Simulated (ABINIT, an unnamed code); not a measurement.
# Excitons of CaO2 (I4/mmm): kernels and approximations, part 2 of 3

Aim: the absorption spectrum of CaO2 (I4/mmm) with electron-hole interaction, and what each part of the kernel does.

ABINIT 10.8.3 and the unnamed code; PBEsol and many-body steps on it, plane waves. Known limits of the many-body steps: not at the basis limit; coarse k mesh; bindings not settled in the k mesh.

So far. Step 4 (Self-energy, 4×4×4 mesh, 28 bands, screening to 98 eV): The gap on the mesh goes from 2.93 eV to 5.78 eV, a correction of +2.85 eV. Step 5 (Excitons): The lowest state lies at 4.325 eV, 1.460 eV under the direct gap.

**6. Triplet (no exchange term)**

Level of this step: Bethe-Salpeter equation on PBEsol with a scissors shift, plane waves, norm-conserving pseudopotentials (ABINIT).

Input file run.abi:

```
acell 3*1.0 Angstrom
rprim 
  -1.640122151100 1.640122151100 3.357568460000
  1.640122151100 -1.640122151100 3.357568460000
  1.640122151100 1.640122151100 -3.357568460000
ntypat 2
znucl 20 8
natom 3
typat 1 2 2
xred 
  0.500000000000 0.500000000000 0.000000000000
  0.887950980000 0.887950980000 0.000000000000
  0.112049020000 0.112049020000 0.000000000000
pp_dirpath "pseudos"
pseudos "Ca.upf, O.upf"
ecut 36
ngkpt 4 4 4
nshiftk 1
shiftk 0 0 0
kptopt 1
chksymbreak 0
istwfk *1
occopt 1
irdwfk 1
optdriver 99
bs_calctype 1
mbpt_sciss 2.849 eV
bs_loband 10
nband 14
bs_exchange_term 0
bs_coulomb_term 11
bs_coupling 0
bs_algorithm 1
bs_freq_mesh 0 10 0.1 eV
zcut 0.15 eV
ecuteps 3.6
ecutwfn 18
inclvkb 2
irdscr 1
indata_prefix "in"
outdata_prefix "out"
tmpdata_prefix "tmp"
```

The run is started by

```bash
OMP_NUM_THREADS=1 mpirun -n 4 abinit run.abi > log
```

Numbers of over 12 decimals in the logs are rounded to 6 here.

Output:

```text
.Version 10.8.3 of ABINIT. v10.8.2 released Aug 2026.

 Symmetries : space group I4/m m m (#139); Bravais tI (body-center tetrag.)
[... echo of the input left out ...]
== DATASET  1 ==================================================================
-   mpi_nproc: 4, omp_nthreads: 1 (-1 if OMP is not activated)

--- !DatasetInfo
iteration_state: {dtset: 1, }
dimensions: {natom: 3, nkpt: 13, mband: 14, nsppol: 1, nspinor: 1, nspden: 1, mpw: 904, }
cutoff_energies: {ecut:  18.0, pawecutdg:  -1.0, }
electrons: {nelect:   2.20000000E+01, charge:   0.00000000E+00, occopt:   1.00000000E+00, tsmear:   1.00000000E-02, }

 Exciton: Calculation of dielectric properties by solving the Bethe-Salpeter equation
 in frequency domain and reciprocal space on a transitions basis set.
 Based on a program developed by L. Reining, V. Olevano, F. Sottile,
 S. Albrecht, and G. Onida. Incorporated in ABINIT by M. Giantomassi.

.Using double precision arithmetic ; gwpc =  8

[... cell and pseudopotentials left out ...]
--------------------------------------------------------------------------------

 ==== K-mesh for the wavefunctions ====
 Number of points in the irreducible wedge :    13
[... list of points left out ...]
 Together with 16 symmetry operations and time-reversal symmetry
 yields    64 points in the full Brillouin Zone.

 ==== Q-mesh for the screening function ====
 Number of points in the irreducible wedge :    13
[... list of points left out ...]
 Together with 16 symmetry operations and time-reversal symmetry
 yields    64 points in the full Brillouin Zone.

 vcoul_init : cutoff-mode = AUXILIARY_FUNCTION
 q-points for optical limit:   1
     1)      0.000010    0.000020    0.000030
 setmesh: FFT mesh size selected  =    15x   15x   15
[...]
average of density, n =  0.090157
 r_s =    1.3835
 omega_plasma =   28.9639 [eV]

. Writing resonant excitonic Hamiltonian on file out_BSR; file size=   0.00 [Gb].
 Direct diagonalization of the resonant excitonic Hamiltonian, Matrix size= 384
. Using LAPACK sequential version.
 Excitonic eigenvalues in eV up to n=   32
   3.91826   3.99489   4.92173   4.92310   4.95057   4.96120   5.04727   5.07080
   5.09712   5.11644   5.12729   5.13888   5.22248   5.22281   5.24711   5.25070
   5.28337   5.28677   5.41763   5.41925   5.48979   5.50087   5.52291   5.53496
   5.54837   5.56658   5.57118   5.59171   5.59240   5.60908   5.62550   5.63432

 First excitonic eigenvalue=    3.92 [eV]
 Last  excitonic eigenvalue=   12.14 [eV]

 GW  direct gap       5.78  0.00 [eV]
 EXC direct gap       3.92  0.00 [eV]
 EXC binding energy   1.87  0.00 [eV]

 Excitonic eigenvalues up to the GW energy gap [eV]
  1 (  3.92  0.00)
  2 (  3.99  0.00)
  3 (  4.92  0.00)
[...]
38 (  5.72  0.00)
 39 (  5.75  0.00)

 Macroscopic dielectric function:
 omega [eV] <KS_RPA_nlf>  <GW_RPA_nlf>  <BSE>
   0.0000   1.8886   0.0000   1.5821   0.0000   1.6746   0.0000
   0.1000   1.8890   0.0011   1.5821   0.0003   1.6748   0.0004
   0.2000   1.8901   0.0022   1.5824   0.0005   1.6752   0.0008
[...]
0.8000   1.9129   0.0096   1.5876   0.0021   1.6836   0.0034
   0.9000   1.9197   0.0110   1.5890   0.0024   1.6860   0.0039

 Writing KS-RPA macroscopic dielectric function without local fields to file: out_RPA_NLF_MDF
 Writing GW-RPA macroscopic dielectric function without local fields to file: out_GW_NLF_MDF
 Writing EXC Macroscopic dielectric function to file: out_EXC_MDF

== END DATASET(S) ==============================================================
================================================================================

 -outvars: echo values of variables after computation  --------
           etotal      0.0000000000E+00
            nband          14
             nkpt          13
          spgroup         139
 [... the other variables as echoed above ...]

 Calculation completed.
```

Hardware: 4 MPI ranks of Arm Neoverse V1, shared host.

The lowest triplet lies at 3.918 eV; without spin-orbit coupling triplets are dark, so no spectrum is read.

**7. Beyond Tamm-Dancoff**

run.abi: that of step 6 with these lines changed.

```diff
@@ -29,5 +29,5 @@
 nband 14
-bs_exchange_term 0
+bs_exchange_term 1
 bs_coulomb_term 11
-bs_coupling 0
+bs_coupling 1
 bs_algorithm 1
```

Output:

```text
.Version 10.8.3 of ABINIT. v10.8.2 released Aug 2026.

 Symmetries : space group I4/m m m (#139); Bravais tI (body-center tetrag.)
[... echo of the input left out ...]
== DATASET  1 ==================================================================
-   mpi_nproc: 4, omp_nthreads: 1 (-1 if OMP is not activated)

--- !DatasetInfo
iteration_state: {dtset: 1, }
dimensions: {natom: 3, nkpt: 13, mband: 14, nsppol: 1, nspinor: 1, nspden: 1, mpw: 904, }
cutoff_energies: {ecut:  18.0, pawecutdg:  -1.0, }
electrons: {nelect:   2.20000000E+01, charge:   0.00000000E+00, occopt:   1.00000000E+00, tsmear:   1.00000000E-02, }

 Exciton: Calculation of dielectric properties by solving the Bethe-Salpeter equation
 in frequency domain and reciprocal space on a transitions basis set.
 Based on a program developed by L. Reining, V. Olevano, F. Sottile,
 S. Albrecht, and G. Onida. Incorporated in ABINIT by M. Giantomassi.

.Using double precision arithmetic ; gwpc =  8

[... cell and pseudopotentials left out ...]
--------------------------------------------------------------------------------

 ==== K-mesh for the wavefunctions ====
 Number of points in the irreducible wedge :    13
[... list of points left out ...]
 Together with 16 symmetry operations and time-reversal symmetry
 yields    64 points in the full Brillouin Zone.

 ==== Q-mesh for the screening function ====
 Number of points in the irreducible wedge :    13
[... list of points left out ...]
 Together with 16 symmetry operations and time-reversal symmetry
 yields    64 points in the full Brillouin Zone.

 vcoul_init : cutoff-mode = AUXILIARY_FUNCTION
 q-points for optical limit:   1
     1)      0.000010    0.000020    0.000030
 setmesh: FFT mesh size selected  =    15x   15x   15
[...]
q = (  0.000000  0.000000  0.697606) [r.l.u.]
 q = ( -0.493282  0.493282  0.493282) [r.l.u.]
 q = (  0.493282 -0.493282  0.493282) [r.l.u.]
 q = (  1.009820  1.009820 -1.009820) [r.l.u.]
 Number of electrons calculated from density =   21.9804; Expected =   22.0000
 average of density, n =  0.090157
 r_s =    1.3835
 omega_plasma =   28.9639 [eV]

. Writing resonant excitonic Hamiltonian on file out_BSR; file size=   0.00 [Gb].
. Writing coupling excitonic Hamiltonian on file out_BSC; file size=   0.00 [Gb].
. Direct diagonalization of the full excitonic Hamiltonian, Matrix size= 768
. Using LAPACK sequential version to solve FHv = ev with H positive definite.
 First excitonic eigenvalue:    4.38 [eV].
 Last  excitonic eigenvalue:   12.14 [eV].

 GW  direct gap       5.78  0.00 [eV]
 EXC direct gap       4.38  0.00 [eV]
 EXC binding energy   1.41  0.00 [eV]

 Excitonic eigenvalues up to the GW energy gap [eV]
385 (  4.38  0.00)
386 (  4.44  0.00)
387 (  4.93  0.00)
[...]
422 (  5.73  0.00)
423 (  5.76  0.00)

 Macroscopic dielectric function:
 omega [eV] <KS_RPA_nlf>  <GW_RPA_nlf>  <BSE>
   0.0000   1.8886   0.0000   1.5821   0.0000   1.6692  -0.0000
   0.1000   1.8890   0.0011   1.5821   0.0003   1.6694   0.0004
   0.2000   1.8901   0.0022   1.5824   0.0005   1.6698   0.0008
[...]
0.8000   1.9129   0.0096   1.5876   0.0021   1.6779   0.0033
   0.9000   1.9197   0.0110   1.5890   0.0024   1.6803   0.0038

 Writing KS-RPA macroscopic dielectric function without local fields to file: out_RPA_NLF_MDF
 Writing GW-RPA macroscopic dielectric function without local fields to file: out_GW_NLF_MDF
 Writing EXC Macroscopic dielectric function to file: out_EXC_MDF

== END DATASET(S) ==============================================================
================================================================================

 -outvars: echo values of variables after computation  --------
           etotal      0.0000000000E+00
            nband          14
             nkpt          13
          spgroup         139
 [... the other variables as echoed above ...]

 Calculation completed.
```

Numbers from this step:

| Property | Result |
| --- | --- |
| direct gap of the transition levels | 5.785 eV |
| transitions in the window | 384 |
| lowest state | 4.38 eV |
| binding of the lowest state below the direct gap | 1.405 eV |
| Coulomb term of one mesh cell | 0.9344 eV |

The binding is 1.5 times the screened Coulomb term of one mesh cell (0.93 eV), so it is not shown settled.

The lowest state lies at 4.380 eV, 1.405 eV under the direct gap.

The ε₂ has structure finer than the step of the table below, so its rows give means over 0.5 eV, whole bins alone (the curve runs from 0 to 10 eV). Peaks (eV: height): BSE 5.60: 2.14, 7.80: 3.07, 8.50: 2.73, 8.90: 3.00; no electron-hole interaction 6.50: 1.94, 9.00: 1.99, 9.90: 3.76; Kohn-Sham, no shift 3.70: 1.84, 7.00: 3.88.

Mean over the three Cartesian directions of q; broadening 0.15 eV; transition window only. Limits: finite bands, cutoff and mesh; coarse k mesh; exciton not shown settled in the k mesh. Table of ε₂ by photon energy; means over each step:

```csv
photon energy (eV),BSE,no electron-hole interaction,"Kohn-Sham, no shift"
0.5,0.00210,0.00133,0.00605
1.0,0.00436,0.00272,0.0134
1.5,0.00702,0.00428,0.0244
2.0,0.0104,0.00611,0.0464
2.5,0.0151,0.00838,0.129
3.0,0.0225,0.0114,0.582
3.5,0.0372,0.0157,1.27
4.0,0.0988,0.0223,1.31
4.5,0.269,0.0344,0.455
5.0,0.485,0.0631,0.443
5.5,1.58,0.223,0.577
6.0,1.11,0.709,1.69
6.5,0.520,1.52,1.99
7.0,0.525,0.998,3.13
7.5,1.23,0.419,2.22
8.0,2.26,0.479,0.551
8.5,2.31,0.818,0.374
9.0,2.42,1.78,0.154
9.5,1.32,2.29,0.0607
```

**8. Dielectric constant by perturbation theory**

This step: unnamed code; DFT, PBEsol, linear response to an electric field, plane waves, PAW.

ε∞ sets how strongly the crystal screens. Perturbation theory gives it with local fields and without a sum over empty bands.

Input file input.yaml:

```yaml
crystal:
  lattice:
    - [-1.6401221511, 1.6401221511, 3.35756846]
    - [1.6401221511, -1.6401221511, 3.35756846]
    - [1.6401221511, 1.6401221511, -3.35756846]
  atoms:
    - { symbol: Ca, position: [0.5, 0.5, 0.0] }
    - { symbol: O, position: [0.88795098, 0.88795098, 0.0] }
    - { symbol: O, position: [0.11204902, 0.11204902, 0.0] }
kpoints:
  mp_grid: { grid: [10, 10, 10] }
hamiltonian:
  xc: pbesol
scf:
  occupations: { method: fixed }
dielectric: {}
```

The run is started by

```bash
dft run input.yaml --threads 4 --pin off --max-ram 7372MiB --backend cpu --events-out ev --progress --plain --runs-dir out
```

Output:

```text
Engine: dft, aarch64-unknown-linux-gnu
Pseudopotentials: kind: paw
Pseudopotential: Ca, paw, valence charge 10, recommended cutoff 420 eV (normal), Ca.paw
Pseudopotential: O, paw, valence charge 6, recommended cutoff 420 eV (normal), O.paw
Functional definition: PBEsol
  exchange = pbesol_x
  correlation = pbesol_c
Crystal: 3 atoms, lattice volume = 36.127 Å³
[...]
-0.00000    2.68165   -0.00000
        -0.00000    0.00000    2.40785
    site 1:
        -1.34082    0.00000   -0.00000
         0.00000   -1.34082   -0.00000
        -0.00000    0.00000   -1.20392
    site 2:
        -1.34082    0.00000   -0.00000
        -0.00000   -1.34082    0.00000
         0.00000    0.00000   -1.20392
  Z* charge neutrality: 1.507e-5 e pre-enforcement
  k-mesh period / interband length: 32.8 Å / 1.05 Å = 31.13 at k = (0.0000, -0.5000, 0.0000), direct gap 3.304 eV — 14 or more, which is no proof of convergence
[key lines of the parts left out:]
SCF converged after 8 iterations
Free energy (F): -2916.192290 eV
Fermi energy:    7.870086 eV
```

Wall time 22 s (4 threads); peak memory 0.72 GiB.

The field response gives a mean ε∞ of 3.51, which the model screening below takes as its input.

**9. Model screening**

This step: ABINIT 10.8.3; Bethe-Salpeter equation on PBEsol with a scissors shift, plane waves, norm-conserving pseudopotentials.

run.abi: that of step 7 with these lines changed.

```diff
@@ -27,9 +27,9 @@
 mbpt_sciss 2.849 eV
-bs_loband 10
-nband 14
+bs_loband 7
+nband 18
 bs_exchange_term 1
-bs_coulomb_term 11
-bs_coupling 1
-bs_algorithm 1
-bs_freq_mesh 0 10 0.1 eV
+bs_coulomb_term 21
+bs_coupling 0
+bs_algorithm 2
+bs_freq_mesh 0 12 0.1 eV
 zcut 0.15 eV
@@ -38,3 +38,6 @@
 inclvkb 2
-irdscr 1
+mdf_epsinf 3.51
+irdden 1
+bs_haydock_niter 300
+bs_haydock_tol -0.02 0
 indata_prefix "in"
```

The run is started by

```bash
OMP_NUM_THREADS=1 mpirun -n 4 abinit run.abi > log
```

Output:

```text
.Version 10.8.3 of ABINIT. v10.8.2 released Aug 2026.

 Symmetries : space group I4/m m m (#139); Bravais tI (body-center tetrag.)
[... echo of the input left out ...]
== DATASET  1 ==================================================================
-   mpi_nproc: 4, omp_nthreads: 1 (-1 if OMP is not activated)

--- !DatasetInfo
iteration_state: {dtset: 1, }
dimensions: {natom: 3, nkpt: 13, mband: 18, nsppol: 1, nspinor: 1, nspden: 1, mpw: 904, }
cutoff_energies: {ecut:  18.0, pawecutdg:  -1.0, }
[...]
0.1000   3.1520   0.0015   2.5535   0.0004   2.7004   0.0007
   0.2000   3.1536   0.0031   2.5540   0.0009   2.7011   0.0013
[...]
0.8000   3.1853   0.0132   2.5630   0.0036   2.7146   0.0055
   0.9000   3.1947   0.0151   2.5656   0.0041   2.7185   0.0062

== END DATASET(S) ==============================================================
================================================================================

 -outvars: echo values of variables after computation  --------
           etotal      0.0000000000E+00
            nband          18
             nkpt          13
          spgroup         139
 [... the other variables as echoed above ...]

 Calculation completed.
```

Numbers from this step:

* direct gap of the transition levels: 5.785 eV
* transitions in the window: 2240
* Coulomb term of one mesh cell: 0.8819 eV

The ε₂ has structure finer than the step of the table below, so its rows give means over 0.25 eV, whole bins alone (the curve runs from 0 to 11.9 eV). Peaks (eV: height): BSE 5.600: 2.49, 7.900: 3.70, 8.900: 5.86; no electron-hole interaction 6.500: 1.97, 9.900: 5.26, 11.500: 8.26; Kohn-Sham, no shift 3.700: 1.86, 7.000: 5.33, 8.700: 8.03.

Mean over the three Cartesian directions of q; broadening 0.15 eV; transition window only. Limits: finite bands, cutoff and mesh; coarse k mesh; exciton not shown settled in the k mesh. The ε₂ by photon energy; means over each step:

```
photon energy (eV)      BSE  no electron-hole interaction  Kohn-Sham, no shift
              0.25  0.00171                       0.00118              0.00415
              0.50  0.00348                       0.00238              0.00842
              0.75  0.00528                       0.00358               0.0130
              1.00  0.00719                       0.00485               0.0182
              1.25  0.00921                       0.00615               0.0243
              1.50   0.0114                       0.00753               0.0318
              1.75   0.0138                       0.00900               0.0417
              2.00   0.0166                        0.0105               0.0560
              2.25   0.0198                        0.0122               0.0797
              2.50   0.0236                        0.0141                0.130
              2.75   0.0284                        0.0162                0.299
              3.00   0.0350                        0.0185                0.624
              3.25   0.0452                        0.0213                0.786
              3.50   0.0663                        0.0244                 1.30
              3.75    0.140                        0.0282                 1.72
              4.00    0.265                        0.0329                 1.42
              4.25    0.168                        0.0389                0.756
              4.50    0.143                        0.0469                0.450
              4.75    0.216                        0.0584                0.480
              5.00    0.472                        0.0769                0.459
              5.25    0.920                         0.112                0.610
              5.50     1.90                         0.212                0.586
              5.75     1.77                         0.504                 1.11
              6.00     1.28                         0.762                 1.98
              6.25    0.946                         0.972                 1.91
              6.50    0.619                          1.73                 2.39
              6.75    0.588                          1.57                 3.14
              7.00    0.630                          1.02                 4.82
              7.25    0.768                         0.509                 4.72
              7.50    0.982                         0.467                 4.10
              7.75     2.42                         0.462                 3.82
              8.00     3.08                         0.562                 4.10
              8.25     2.59                         0.588                 5.04
              8.50     3.96                         0.788                 6.69
              8.75     5.08                          1.74                 6.92
              9.00     5.33                          2.02                 5.08
              9.25     4.38                          2.00                 4.62
              9.50     4.05                          2.88                 2.85
              9.75     3.73                          4.17                 2.10
             10.00     3.17                          4.87                 2.28
             10.25     2.79                          4.48                 1.82
             10.50     2.62                          3.66                 2.16
             10.75     2.96                          4.13                 2.78
             11.00     2.42                          4.44                 2.77
             11.25     1.82                          6.01                 3.08
             11.50     2.21                          7.40                 2.78
             11.75     1.83                          5.54                 2.79
```

[end of part 2 of 3]

[Paths, hosts, dates, memory and timing lines, banners, echoed tables and standing remarks are left out of the program output.]

[Logs are printed without paths, hosts, clocks, repeated set-up lines and the standing remarks that a program may print on its own settings, such as how far it seeks lower states.]

[Runs of the session that timed out or met a known fault of the program may be left out.]

[Hosts, paths, dates, database ids (printed as entryN), source tags and the programs' standing remarks are cut or masked in the printed files.]

[G0W0 gaps are taken among the corrected bands and points alone; a level outside them can change the order at an edge.]

[Where the unnamed code stands beside ABINIT at settings called matched, ABINIT's density can come from a denser mesh and the files from another edition; pairs whose starting gaps differed by over 0.03 eV were left out, so agreement reads better than it is.]
